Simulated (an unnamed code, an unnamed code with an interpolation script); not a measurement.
# CaSnO3 (R-3): quasiparticle bands by Wannier interpolation, part 2 of 2

Wanted: quasiparticle gap and band widths of CaSnO3 (R-3) over the whole zone.

unnamed code; LDA, Wannier functions and G0W0, plane waves, PAW. Known limits of the many-body steps: not at the basis limit; no spin-orbit coupling.

So far. Step 2 (LDA bands): The gap is indirect, with the least direct gap 0.30 eV higher. Step 3 (Wannier functions (O:2p Sn:5s Sn:5p) on 8×8×8): Near the gap the model misses directly solved bands by 0.5 meV r.m.s. and by 9 meV at most in the window tested. This tests the starting bands, not the corrections carried with them.

### Step 4. G0W0 at every point of the mesh: 4×4×4 mesh, 554 empty bands, screening to 150 eV, PAW set soft_1 files

Now the one-shot GW correction: screening in the RPA, then the self-energy of the levels asked for.

This step: G0W0 on LDA, plane waves, PAW; PAW set soft_1.

Contents of input.yaml:

```yaml
crystal:
  lattice:
    - [2.7435189152, 1.5839713842, 5.0955018022]
    - [-2.7435189152, 1.5839713842, 5.0955018022]
    - [0.0, -3.1679427685, 5.0955018022]
  atoms:
    - { symbol: Ca, position: [0.6381912093, 0.6381912093, 0.6381912093] }
    - { symbol: Ca, position: [0.3618087907, 0.3618087907, 0.3618087907] }
    - { symbol: Sn, position: [0.8458501568, 0.8458501568, 0.8458501568] }
    - { symbol: Sn, position: [0.1541498432, 0.1541498432, 0.1541498432] }
    - { symbol: O, position: [0.7911651827, 0.0356002882, 0.4445919587] }
    - { symbol: O, position: [0.0356002882, 0.4445919587, 0.7911651827] }
    - { symbol: O, position: [0.4445919587, 0.7911651827, 0.0356002882] }
    - { symbol: O, position: [0.2088348173, 0.9643997118, 0.5554080413] }
    - { symbol: O, position: [0.9643997118, 0.5554080413, 0.2088348173] }
    - { symbol: O, position: [0.5554080413, 0.2088348173, 0.9643997118] }
kpoints:
  mp_grid: { grid: [4, 4, 4] }
hamiltonian:
  xc: lda
  pseudopotentials: { kind: paw, paw: { folder: soft_1 }, xc_functional: pbe }
scf:
  occupations: { method: fixed }
gw:
  n_empty_bands: 554
  ecut_chi: 150.0
  qp_bands: [v18, c2]
  screening: { model: contour_deformation }
```

Run with:

```
$ dft run input.yaml --threads 3 --pin off --max-ram 92160MiB --backend cuda --events-out ev --progress --plain --runs-dir out --devices 1 --max-vram 13GiB
```

Numbers of over 12 decimals in the logs are rounded to 6 here.

What it wrote:

```text
GPUs: using 1 of 1 available (devices: 1).
[...]
GPU FFT provider: cuFFT
GPU libraries: cuBLAS 13.8.2, cuFFT 12.4.0, cuSOLVER 12.3.4
Crystal: 10 atoms, lattice volume = 132.860 Å³
Basis set: ecut = 420 eV, 2579 PW (Γ)
Bands: 52, of which v1, the nominal top of the filled ones, is band 42 counted from 1 (41 counted from 0)
Symmetry: 6 space group operations
[...]
k-points: 14 of 64
[...]
GPU buffer pool allocated for 91125 grid points (all kernels)
[...]
SCF iter   1: F=—  HF=-18649.003165 eV  |F-HF|=—  |Δ(HF+E_count)|=         —  Δρ=7.27e-2  dr2=1.36e1  ethr=3.10e-3  ⟨swp⟩=7.1  Hψ=2893  notcnv=0  defer=97
[...]
SCF iter   9: F=-18644.491279 eV  HF=-18644.491279 eV  |F-HF|=5.93e-9  |Δ(HF+E_count)|=   1.32e-8  Δρ=5.09e-6  dr2=3.54e-8  ethr=1.19e-10  ⟨swp⟩=16.6  Hψ=3872  notcnv=0
SCF 1 converged in 9 iterations: F = -18644.491279 eV  dr2 = 3.54e-8
[...]
G₀W₀ screening: q 1/14
[... further progress lines ...]
[...]
SCF converged after 9 iterations
Free energy (F): -18644.491279 eV
[...]
Internal energy: -18644.491279 eV  (E = F + TS)
E sigma→0 (E₀):  -18644.491279 eV
Fermi energy:    7.252103 eV
[...]
--- Band table (eV; the first three rows and the last of 14) ---
  k-point 0: bands = [... 38 lower, 6.9363, 6.9363, 6.9761, 6.9761, 10.3574, 13.5356, 14.0237, 14.3403, ... 6 higher]
  k-point 1: bands = [... 38 lower, 6.8695, 6.9940, 7.0153, 7.1480, 11.3088, 13.3186, 13.7896, 14.0802, ... 6 higher]
  k-point 2: bands = [... 38 lower, 6.9703, 7.0024, 7.0159, 7.1436, 12.3785, 12.8986, 13.8727, 14.0196, ... 6 higher]
  k-point 13: bands = [... 38 lower, 6.9897, 6.9897, 7.1714, 7.1714, 11.7125, 13.3096, 13.8855, 14.5465, ... 6 higher]
--- G₀W₀: contour deformation, 6 samples at zero and on the imaginary axis and 3 off it, 64 q-points, 554 empty bands' worth ---
  eigenvalues of the whole cell's RPA ε∞ on this k-mesh (on a slab, of 1 + 4πα/V) = 3.5589, 3.9277, 3.9277; static W/v taken at q = 0 is 0.262396
    ik  band        ε_KS         Σx   Σc(E_QP)       V_xc       Z   E_QP_lin       E_QP  E_QP is
     0    25      0.7859   -22.8405     4.6875   -17.4440  0.7211     0.1187     0.0767  root
     0    26      2.3143   -24.0472     5.0458   -18.1967  0.6809     1.5315     1.5097  root
     0    27      3.5099   -23.1826     4.5766   -17.7948  0.7184     2.6751     2.6987  root
     0    28      4.0508   -24.4127     4.8178   -18.7246  0.7214     3.1575     3.1806  root
     0    29      4.0508   -24.4127     4.8178   -18.7246  0.7214     3.1575     3.1806  root
     0    30      4.2720   -23.2512     4.6899   -17.6807  0.7245     3.3701     3.3914  root
     0    31      4.2720   -23.2512     4.6899   -17.6807  0.7245     3.3701     3.3914  root
     0    32      6.2468   -24.6000     4.7794   -18.8622  0.7466     5.2718     5.2885  root
     0    33      6.3656   -25.3447     4.6829   -19.8010  0.7473     5.4923     5.5049  root
     0    34      6.5125   -25.3731     4.4022   -20.2072  0.7511     5.7398     5.7489  root
     0    35      6.5125   -25.3731     4.4022   -20.2072  0.7511     5.7398     5.7489  root
     0    36      6.5790   -25.6111     4.3899   -20.4762  0.7521     5.8257     5.8340  root
     0    37      6.5790   -25.6111     4.3899   -20.4762  0.7521     5.8257     5.8340  root
     0    38      6.9242   -25.5681     4.4292   -20.4006  0.7511     6.1780     6.1859  root
[...]
13    40      6.9897   -25.8520     4.3160   -20.7895  0.7544     6.2353     6.2432  root
    13    41      7.1714   -26.2108     4.3886   -21.0801  0.7541     6.4216     6.4293  root
    13    42      7.1714   -26.2108     4.3886   -21.0801  0.7541     6.4216     6.4293  root
    13    43     11.7125   -14.4816    -3.6728   -19.4772  0.8016    13.0502    13.0354  root
    13    44     13.3096   -12.7010    -4.4387   -18.6770  0.8020    14.8738    14.8468  root
```

The job ended after 2.6 min (1 × NVIDIA H100 80GB HBM3 (shared by 6 runs) with 3 threads of AMD EPYC 7R13 (Zen 3), shared host; peak memory 1.9 GiB; 4.8 min of CPU time).

This step gave:

```yaml
bands_summed: 596
rpa_eps_infinity_on_this_mesh_eigenvalues: 3.559, 3.928, 3.928
plane_waves_in_the_screening_matrix: 551
q_points_in_the_mesh: 64
g0w0_gap_on_the_mesh: 4.907 eV
k_of_the_valence_top: 0, 0.25, 0.25
k_of_the_conduction_bottom: 0, 0, 0
starting_gap_on_the_mesh: 3.105 eV
z_at_the_valence_top: 0.7536
z_at_the_conduction_bottom: 0.8193
least_direct_g0w0_gap_on_the_computed_points: 5.167 eV
```

The gap on the mesh goes from 3.11 eV to 4.91 eV, a correction of +1.80 eV. Between the two edge states, bare exchange in place of the xc potential would open the gap by 9.64 eV, and correlation takes back 7.84 eV. The start differs from the 3.08 eV found before because this mesh misses an edge.

### Step 5. Interpolating the corrections

A script adds the corrections, carried to the Wannier functions and back, to the LDA levels, along the path and on a 13×13×13 mesh.

- G0W0 gap over the zone: 4.878 eV
- conduction bottom at: Γ
- starting gap over the zone: 3.076 eV
- least direct G0W0 gap: 5.167 eV
- G0W0 gap on the mesh: 4.907 eV
- valence width, start: 6.584 eV
- valence width, G0W0: 6.559 eV
- gap by a rigid shift: 4.878 eV

Levels solved directly plus the interpolated quasiparticle correction. Limits: finite bands, cutoff and mesh; no spin-orbit coupling. The quasiparticle bands at the labelled points (eV, zero at the valence-band top of each set):

| point | band 39 | band 40 | band 41 | band 42 | band 43 |
| --- | --- | --- | --- | --- | --- |
| Γ | -0.34 | -0.33 | -0.28 | -0.28 | 4.89 |
| halfway | -0.32 | -0.32 | -0.14 | -0.14 | 5.65 |
| T | -0.27 | -0.27 | -0.09 | -0.09 | 6.52 |
| halfway | -0.47 | -0.35 | -0.07 | -0.02 | 6.84 |
| H2 | -0.38 | -0.36 | -0.25 | -0.14 | 7.47 |
| jump to H0 | -0.38 | -0.36 | -0.25 | -0.14 | 7.47 |
| halfway | -0.41 | -0.31 | -0.18 | -0.04 | 7.38 |
| L | -0.33 | -0.30 | -0.24 | -0.16 | 7.29 |
| halfway | -0.41 | -0.28 | -0.24 | -0.11 | 5.98 |
| Γ | -0.34 | -0.33 | -0.28 | -0.28 | 4.89 |
| halfway | -0.36 | -0.33 | -0.11 | -0.07 | 6.34 |
| S0 | -0.38 | -0.26 | -0.24 | -0.16 | 7.55 |
| jump to S2 | -0.38 | -0.26 | -0.24 | -0.16 | 7.55 |
| halfway | -0.48 | -0.37 | -0.23 | -0.22 | 7.33 |
| F | -0.54 | -0.45 | -0.27 | -0.22 | 7.24 |
| halfway | -0.50 | -0.35 | -0.18 | -0.02 | 6.10 |
| Γ | -0.34 | -0.33 | -0.28 | -0.28 | 4.89 |

The same for LDA:

| point | band 39 | band 40 | band 41 | band 42 | band 43 |
| --- | --- | --- | --- | --- | --- |
| Γ | -0.34 | -0.34 | -0.30 | -0.30 | 3.08 |
| T | -0.28 | -0.28 | -0.10 | -0.10 | 4.44 |
| H2 | -0.36 | -0.32 | -0.26 | -0.11 | 5.18 |
| H0 | -0.36 | -0.32 | -0.26 | -0.11 | 5.18 |
| L | -0.30 | -0.27 | -0.26 | -0.13 | 5.10 |
| Γ | -0.34 | -0.34 | -0.30 | -0.30 | 3.08 |
| S0 | -0.36 | -0.26 | -0.22 | -0.14 | 5.25 |
| S2 | -0.36 | -0.26 | -0.22 | -0.14 | 5.25 |
| F | -0.50 | -0.45 | -0.21 | -0.21 | 4.97 |
| Γ | -0.34 | -0.34 | -0.30 | -0.30 | 3.08 |

Minima of the lowest conduction band, from levels solved directly at the displaced points, plus the interpolated correction; masses are left empty at degenerate points, on flat bands and where the interpolated correction rules the curvature; G0W0 masses are rough. Conduction valleys, by row:

| point | k (reciprocal lattice) | valleys in the zone | G0W0 level above the valence top (eV) | LDA level above the valence top (eV) | G0W0 principal masses (m_e) | LDA principal masses (m_e) |
| --- | --- | --- | --- | --- | --- | --- |
| Γ | 0.000 0.000 0.000 | 1 | 4.878 | 3.076 | 0.323 0.323 0.387 | 0.347 0.347 0.422 |

Second differences of levels solved directly at the displaced points, plus the interpolated correction, at the quasiparticle band edges; no spin-orbit coupling; left empty where the band is flat or the interpolated correction rules the curvature. Effective masses, by row:

| carrier | point | Cartesian direction | band | LDA mass (m_e) | G0W0 mass (m_e) |
| --- | --- | --- | --- | --- | --- |
| hole | 0.392 0.255 0.023 | 100 | 42 | 8.309 | 6.597 |
| hole | 0.392 0.255 0.023 | 010 | 42 | 1.182 | 1.131 |
| hole | 0.392 0.255 0.023 | 001 | 42 | 2.33 | 2.4 |
| hole | 0.392 0.255 0.023 | 110 | 42 | 3.412 | 3.067 |
| hole | 0.392 0.255 0.023 | 111 | 42 | 1.73 | 1.67 |
| electron | Γ | 100 | 43 | 0.347 | 0.323 |
| electron | Γ | 010 | 43 | 0.347 | 0.323 |
| electron | Γ | 001 | 43 | 0.423 | 0.388 |
| electron | Γ | 110 | 43 | 0.347 | 0.323 |
| electron | Γ | 111 | 43 | 0.368 | 0.342 |

Corrections by starting level (eV, on the run's own energy scale, so only their differences matter):

| start | correction |
| --- | --- |
| -6.55 | −0.73 |
| -5.05 | −0.77 |
| -3.69 | −0.84 |
| -3.20 | −0.87 |
| -2.85 | −0.88 |
| -2.30 | −0.83 |
| -1.54 | −0.82 |
| -1.19 | −0.94 |
| -0.92 | −0.85 |
| -0.74 | −0.76 |
| -0.60 | −0.75 |
| -0.35 | −0.77 |
| -0.26 | −0.75 |
| -0.10 | −0.78 |
| -0.01 | −0.77 |
| 3.10 | +1.05 |
| 4.46 | +1.32 |
| 6.07 | +1.61 |

### Step 6. LDA+SOC bands, for comparison

Spin-orbit coupling can split or shift the edges; a non-collinear run measures by how much.

This step: DFT, LDA with spin-orbit coupling, plane waves, PAW; PAW set soft_1.

input.yaml, as its differences from that of step 4:

```diff
@@ -18,11 +18,18 @@
   mp_grid: { grid: [4, 4, 4] }
+  band_path:
+    path:
+      - [[0.0, 0.0, 0.0], [-0.5, -0.5, -0.5], [-0.5, -0.23108797, -0.76891203]]
+      - [[-0.23108797, 0.23108797, -0.5], [0.0, 0.0, -0.5], [0.0, 0.0, 0.0], [0.0, 0.36554398, -0.36554398]]
+      - [[-0.36554398, 0.0, -0.63445602], [-0.5, 0.0, -0.5], [0.0, 0.0, 0.0]]
+    npoints: 10
 hamiltonian:
   xc: lda
-  pseudopotentials: { kind: paw, paw: { folder: soft_1 }, xc_functional: pbe }
+  pseudopotentials: { kind: paw_fr, paw: { folder: soft_1 }, xc_functional: pbe }
 scf:
-  occupations: { method: fixed }
-gw:
-  n_empty_bands: 554
-  ecut_chi: 150.0
-  qp_bands: [v18, c2]
-  screening: { model: contour_deformation }
+  occupations: { method: fermi_dirac, width: 0.02 }
+  n_extra_bands: 14
+magnetization:
+  noncollinear: true
+  spin_orbit: true
+output:
+  eigenvalues: true
```

What it wrote:

```text
[...]
GPUs: using 1 of 1 available (devices: 1).
[...]
non-collinear run that drives no moment, with spin-orbit: no starting moment large enough to seed its density (crystal.atoms[].spin), no starting occupations that ask for one, no magnetisation constraint and no magnetic field, so the semilocal B_xc is pinned to zero
[...]
GPU FFT provider: cuFFT
GPU libraries: cuBLAS 13.8.2, cuFFT 12.4.0, cuSOLVER 12.3.4
Crystal: 10 atoms, lattice volume = 132.860 Å³
Basis set: ecut = 420 eV, 2579 PW (Γ)
Bands: 98, of which v1, the nominal top of the filled ones, is band 84 counted from 1 (83 counted from 0)
Symmetry: 6 space group operations + 6 with time reversal
[...]
k-points: 14 of 64
Projection manifold: j_resolved (fully-relativistic pseudo-atomic orbitals)
[...]
GPU buffer pool allocated for 91125 grid points (all kernels)
[...]
SCF iter   1: F=—  HF=-18653.154706 eV  |F-HF|=—  |Δ(HF+E_count)|=         —  Δρ=7.25e-2  dr2=1.35e1  dr2_m=0.00e0 (ungated)  ethr=3.10e-3  |M|=0.00e0 ∫|m|=0.00e0 μB  |m|>n=0.0e0 m-floor=0.0e0 τ_xc=0.0e0  β_m=0.30  ⟨swp⟩=10.1  Hψ=3870  notcnv=0  defer=2
[...]
spin=Noncollinear: Resta preconditioning applied to the charge; magnetization (m_x, m_y, m_z) channels mix plain (no charge-response kernel on spin).
SCF iter   2: F=—  HF=-18650.596150 eV  |F-HF|=—  |Δ(HF+E_count)|=    2.56e0  Δρ=4.62e-2  dr2=5.61e0  dr2_m=0.00e0 (ungated)  ethr=3.10e-3  |M|=0.00e0 ∫|m|=0.00e0 μB  |m|>n=0.0e0 m-floor=0.0e0 τ_xc=0.0e0  β_m=0.54  ⟨swp⟩=3.1  Hψ=1463  notcnv=0  defer=90
[...]
SCF iter  10: F=-18648.644354 eV  HF=-18648.644354 eV  |F-HF|=4.47e-10  |Δ(HF+E_count)|=   1.76e-8  Δρ=1.46e-6  dr2=3.50e-9  dr2_m=0.00e0 (ungated)  ethr=1.19e-10  |M|=0.00e0 ∫|m|=0.00e0 μB  |m|>n=0.0e0 m-floor=0.0e0 τ_xc=0.0e0  ⟨swp⟩=16.4  Hψ=2981  notcnv=0
SCF 1 converged in 10 iterations: F = -18648.644354 eV  dr2 = 3.50e-9
[...]
SCF converged after 10 iterations
Magnetization: |M| = 0.0000 μB,  M = (+0.0000, +0.0000, +0.0000) μB
Absolute magnetization: 0.0000 μB (∫|m|)
  site 0: m = (+0.0000, +0.0000, +0.0000) μB, |m| = 0.0000 μB  (R = 0.94 Å)
  site 1: m = (+0.0000, +0.0000, +0.0000) μB, |m| = 0.0000 μB  (R = 0.94 Å)
  site 2: m = (+0.0000, +0.0000, +0.0000) μB, |m| = 0.0000 μB  (R = 0.85 Å)
  site 3: m = (+0.0000, +0.0000, +0.0000) μB, |m| = 0.0000 μB  (R = 0.85 Å)
  site 4: m = (+0.0000, +0.0000, +0.0000) μB, |m| = 0.0000 μB  (R = 0.85 Å)
  site 5: m = (+0.0000, +0.0000, +0.0000) μB, |m| = 0.0000 μB  (R = 0.85 Å)
  site 6: m = (+0.0000, +0.0000, +0.0000) μB, |m| = 0.0000 μB  (R = 0.85 Å)
  site 7: m = (+0.0000, +0.0000, +0.0000) μB, |m| = 0.0000 μB  (R = 0.85 Å)
  site 8: m = (+0.0000, +0.0000, +0.0000) μB, |m| = 0.0000 μB  (R = 0.85 Å)
  site 9: m = (+0.0000, +0.0000, +0.0000) μB, |m| = 0.0000 μB  (R = 0.85 Å)
Free energy (F): -18648.644354 eV
[...]
Internal energy: -18648.644354 eV  (E = F + TS)
E sigma→0 (E₀):  -18648.644354 eV
Fermi energy:    8.836614 eV
[...]
--- Band table (eV; the first three rows and the last of 14) ---
  k-point 0: bands = [... 80 lower, 6.9735, 6.9735, 6.9836, 6.9836, 10.3593, 10.3593, 13.5349, 13.5349, ... 10 higher]
  k-point 1: bands = [... 80 lower, 7.0146, 7.0146, 7.1472, 7.1472, 11.3104, 11.3104, 13.3198, 13.3198, ... 10 higher]
  k-point 2: bands = [... 80 lower, 7.0166, 7.0166, 7.1422, 7.1422, 12.3806, 12.3806, 12.9014, 12.9014, ... 10 higher]
  k-point 13: bands = [... 80 lower, 7.1632, 7.1632, 7.1773, 7.1773, 11.7151, 11.7151, 13.3083, 13.3083, ... 10 higher]
```

It took 13 s on 1 × NVIDIA H100 80GB HBM3 (shared by 6 runs) with 3 threads; peak memory 1.6 GiB; 14 s of CPU time.

Numbers from this step:

| Property | Result |
| --- | --- |
| filled bands | 84 |
| gap | 3.087 eV |
| valence top at | k = (-0.300, 0.000, -0.300) |
| conduction bottom at | Γ |
| least direct gap | 3.376 eV |

The gap is that of LDA.

Electronic bands along the path, in eV, zero at the top of the highest nominally filled band:

| point | band 81 | band 82 | band 83 | band 84 | band 85 | band 86 | band 87 | band 88 |
| --- | --- | --- | --- | --- | --- | --- | --- | --- |
| Γ | -0.30 | -0.30 | -0.29 | -0.29 | 3.09 | 3.09 | 6.26 | 6.26 |
| halfway | -0.17 | -0.17 | -0.16 | -0.16 | 3.75 | 3.75 | 6.07 | 6.07 |
| T | -0.11 | -0.11 | -0.10 | -0.10 | 4.44 | 4.44 | 6.04 | 6.04 |
| halfway | -0.08 | -0.08 | -0.03 | -0.03 | 4.68 | 4.68 | 6.00 | 6.00 |
| H2 | -0.26 | -0.26 | -0.11 | -0.11 | 5.19 | 5.19 | 5.49 | 5.49 |
| jump to H0 | -0.26 | -0.26 | -0.11 | -0.11 | 5.19 | 5.19 | 5.49 | 5.49 |
| halfway | -0.17 | -0.17 | -0.04 | -0.04 | 5.15 | 5.15 | 5.56 | 5.56 |
| L | -0.26 | -0.26 | -0.13 | -0.13 | 5.11 | 5.11 | 5.63 | 5.63 |
| halfway | -0.26 | -0.26 | -0.13 | -0.13 | 4.04 | 4.04 | 6.05 | 6.05 |
| Γ | -0.30 | -0.30 | -0.29 | -0.29 | 3.09 | 3.09 | 6.26 | 6.26 |
| halfway | -0.14 | -0.14 | -0.07 | -0.07 | 4.32 | 4.32 | 6.00 | 6.00 |
| S0 | -0.22 | -0.22 | -0.14 | -0.14 | 5.26 | 5.26 | 5.40 | 5.40 |
| jump to S2 | -0.22 | -0.22 | -0.14 | -0.14 | 5.26 | 5.26 | 5.40 | 5.40 |
| halfway | -0.21 | -0.21 | -0.19 | -0.19 | 5.06 | 5.06 | 5.52 | 5.52 |
| F | -0.21 | -0.21 | -0.21 | -0.21 | 4.97 | 4.97 | 5.56 | 5.56 |
| halfway | -0.17 | -0.17 | -0.03 | -0.03 | 4.10 | 4.10 | 6.07 | 6.07 |
| Γ | -0.30 | -0.30 | -0.29 | -0.29 | 3.09 | 3.09 | 6.26 | 6.26 |

### Step 7. Results

```json
{
  "LDA gap": "3.08 eV",
  "G0W0 gap over the zone": "4.88 eV, indirect",
  "least direct G0W0 gap, in the model": "5.17 eV",
  "with the spin-orbit change": "4.88 eV",
  "GW settings": "4×4×4 mesh, 554 empty bands, screening to 150 eV, PAW set soft_1 files",
  "known limits": "not at the basis limit; no spin-orbit coupling"
}
```

The Wannier model follows the LDA bands to under 1 meV r.m.s. near the gap. The G0W0 gap over the zone is 4.88 eV, indirect, from k = (0.392, 0.255, 0.023) to Γ; on the mesh alone it is 4.91 eV, and a rigid shift of the LDA bands would give 4.88 eV. The valence width in the model goes from 6.58 eV to 6.56 eV. At the band edge the lightest electron mass is 0.35 m_e at the start and 0.32 m_e in G0W0; the G0W0 masses rest on corrections from the 4×4×4 mesh alone and are rough. LDA+SOC gives a gap of 3.09 eV on the same path, a spin-orbit change of +0.003 eV that would bring the G0W0 gap to 4.88 eV. Bands and cutoff are finite, so the gap is not at the basis limit. The miss can reach some tenths of an eV and take either sign; the mesh is an error of its own. Above the frozen window of the model the interpolated levels need not meet the computed ones, even at points of the mesh.

[Paths, hosts, dates, memory and timing lines, banners, echoed tables and standing remarks are left out of the program output.]

[Logs are printed without paths, hosts, clocks, repeated set-up lines and the standing remarks that a program may print on its own settings, such as how far it seeks lower states.]

[Runs of the session that timed out or met a known fault of the program may be left out.]

[Hosts, paths, dates, database ids (printed as entryN), source tags and the programs' standing remarks are cut or masked in the printed files.]
